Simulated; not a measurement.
**KAgF3 (Cmmm): how robust is the cRPA U?**

Aim: hold the target of a cRPA run on KAgF3 (Cmmm) and move one thing at a time.

Method: constrained RPA on LDA, plane waves, PAW.

Report form: the programs' logs are mostly left out.

### 1. The structure

The structure is orthorhombic, space group Cmmm (No. 65). Conventional cell: a = 6.186 Å, b = 6.270 Å, c = 4.150 Å, α = 90.00°, β = 90.00°, γ = 90.00°. Nearest to K lie 12 F at 3.03 to 3.13 Å. Ag has 6 F at 2.08 to 2.20 Å nearest. Nearest to F lie 2 Ag at 2.20 Å and 4 K at 3.03 Å. F has 2 Ag at 2.08 Å and 4 K at 3.09 to 3.13 Å nearest. Farther neighbours and most contacts between anions are not listed.

The cell and positions come from the Crystallography Open Database and are kept as given unless a step says otherwise. The default PAW set here is soft_2. Its files were made with PBE.

### 2. Base: Ag d + anion p, bands v14 to v1, 4×4×4 mesh, medium accuracy

Constrained RPA screens the interaction with every transition except those inside the target bands, which a later many-body model would treat itself.

File input.yaml:

```yaml
crystal:
  lattice:
    - [0.0, 0.02969848, -4.40386103]
    - [0.0, -4.40386103, 0.02969848]
    - [-4.15, 0.0, 0.0]
  atoms:
    - { symbol: K, position: [0.0, 0.0, 0.5] }
    - { symbol: Ag, position: [0.5, 0.5, 0.0] }
    - { symbol: F, position: [0.5, 0.0, 0.0] }
    - { symbol: F, position: [0.0, 0.5, 0.0] }
    - { symbol: F, position: [0.5, 0.5, 0.5] }
kpoints:
  mp_grid: { grid: [8, 8, 8] }
hamiltonian:
  xc: lda
scf:
  occupations: { method: gaussian, width: 0.08 }
  n_extra_bands: 19
  max_iter: 150
output:
  crpa:
    kmesh: [4, 4, 4]
    target_bands: [v14, v1]
    projections: [{ species: Ag, l: d, shell: 4 }, { species: F, l: p, shell: 2 }]
  local_orbitals:
    kmesh: [8, 8, 8]
    orbitals: [{ species: Ag, l: d, shell: 4 }, { species: F, l: p, shell: 2 }]
    window: { bands: [v14, v1] }
    seedname: lo
```

Started as:

```
$ dft run input.yaml --threads 4 --pin off --max-ram 9216MiB --backend cpu --events-out ev --progress --plain --runs-dir out
```

The job ended after 24 min (4 threads of Arm Neoverse N1, shared host; peak memory 0.77 GiB; 1.6 h of CPU time).

Numbers from this step:

```
U                                                 : 9.224 eV
U prime (inter-orbital)                           : 8.040 eV
J                                                 : 0.5893 eV
bare V                                            : 19.46 eV
bare J                                            : 0.7515 eV
stated bound on U                                 : 0.02365 eV
U over bare V                                     : 0.4741
electrons in the window                           : 27.00
head of the constrained inverse dielectric matrix : 0.4594
least eigenvalue of the projection's overlap      : 0.7857
target functions                                  : 14
bands in the sums                                 : 50
r.m.s. miss of the model bands                    : 5.52e-5 eV
width of the target bands                         : 7.994 eV
weight of the projected orbitals in the window    : 0.9747
```

On the Ag d shell, screening brings the on-site interaction from 19.5 eV down to U = 9.22 eV.

### 3. Changed: 2×2×4 mesh

input.yaml, the sections that differ from step 2:

```yaml
output:
  crpa:
    kmesh: [2, 2, 4]
    target_bands: [v14, v1]
    projections: [{ species: Ag, l: d, shell: 4 }, { species: F, l: p, shell: 2 }]
# crystal, kpoints, hamiltonian, scf: as in step 2
```

It took 2.4 min on 4 threads; peak memory 0.67 GiB.

This step gave:

| Property | Result |
| --- | --- |
| U | 9.286 eV |
| U prime (inter-orbital) | 8.103 eV |
| J | 0.5887 eV |
| bare V | 19.47 eV |
| bare J | 0.7510 eV |
| stated bound on U | 0.03712 eV |
| U over bare V | 0.4770 |
| electrons in the window | 27.00 |
| head of the constrained inverse dielectric matrix | 0.4723 |
| least eigenvalue of the projection's overlap | 0.7857 |
| target functions | 14 |
| bands in the sums | 50 |
| width of the target bands | 7.994 eV |
| weight of the projected orbitals in the window | 0.9747 |

On the Ag d shell, screening brings the on-site interaction from 19.5 eV down to U = 9.29 eV.

### 4. Changed: 2×2×2 mesh

input.yaml: that of step 3 with these lines changed.

```diff
@@ -21,3 +21,3 @@
   crpa:
-    kmesh: [2, 2, 4]
+    kmesh: [2, 2, 2]
     target_bands: [v14, v1]
```

It took 60 s on 4 threads; peak memory 0.66 GiB; 3.7 min of CPU time.

This step gave:

```
U                                                 : 9.310 eV
U prime (inter-orbital)                           : 8.128 eV
J                                                 : 0.5885 eV
bare V                                            : 19.49 eV
bare J                                            : 0.7506 eV
stated bound on U                                 : 0.03225 eV
U over bare V                                     : 0.4776
electrons in the window                           : 27.00
head of the constrained inverse dielectric matrix : 0.4733
least eigenvalue of the projection's overlap      : 0.7857
target functions                                  : 14
bands in the sums                                 : 50
width of the target bands                         : 7.994 eV
weight of the projected orbitals in the window    : 0.9747
```

On the Ag d shell, screening brings the on-site interaction from 19.5 eV down to U = 9.31 eV.

### 5. Changed: one k-point

input.yaml: that of step 4 with these lines changed.

```diff
@@ -21,3 +21,3 @@
   crpa:
-    kmesh: [2, 2, 2]
+    kmesh: [1, 1, 1]
     target_bands: [v14, v1]
```

Wall time 13 s (4 threads); peak memory 0.62 GiB; 47 s of CPU time.

The run ended normally, though the input holds a fault or crude settings.

The fault put into this input: one k-point. It printed U = 8.51 eV, which is no property of the model meant.

### 6. Side by side

Times are wall times on 4 threads of Arm Neoverse N1, shared host, good to a factor of about two.

| run | bare V (eV) | U (eV) | J (eV) | bound on U (eV) | width (eV) | time |
| --- | --- | --- | --- | --- | --- | --- |
| target window | 19.46 | 9.224 | 0.589 | 0.0237 | 7.99 | 24 min |
| 2×2×4 mesh | 19.47 | 9.286 | 0.589 | 0.0371 | 7.99 | 2.4 min |
| 2×2×2 mesh | 19.49 | 9.310 | 0.588 | 0.0323 | 7.99 | 60 s |

### 7. Summary of results

```yaml
target_window: U 9.22 eV, J 0.59 eV
2x2x4_mesh: U 9.29 eV, J 0.59 eV
2x2x2_mesh: U 9.31 eV, J 0.59 eV
```

In words: 2×2×4 mesh moves U by +0.06 eV at 0.098 times the time. 2×2×2 mesh moves U by +0.09 eV at 0.041 times the time. The printed bound covers the solver alone, not the mesh, and no denser mesh than the base was run. The parent state is non-magnetic and the interaction static (zero frequency); U depends on the window and the orbitals, so it belongs to this model alone. A window that holds the anion p bands defines a model with explicit ligands; its U belongs to that model and is not the U of DFT+U.

[Paths, hosts, dates, memory and timing lines, banners, echoed tables and standing remarks are left out of the program output.]

[Logs are printed without paths, hosts, clocks, repeated set-up lines and the standing remarks that a program may print on its own settings, such as how far it seeks lower states.]

[Runs of the session that timed out or met a known fault of the program may be left out.]

[Hosts, paths, dates, database ids (printed as entryN), source tags and the programs' standing remarks are cut or masked in the printed files.]
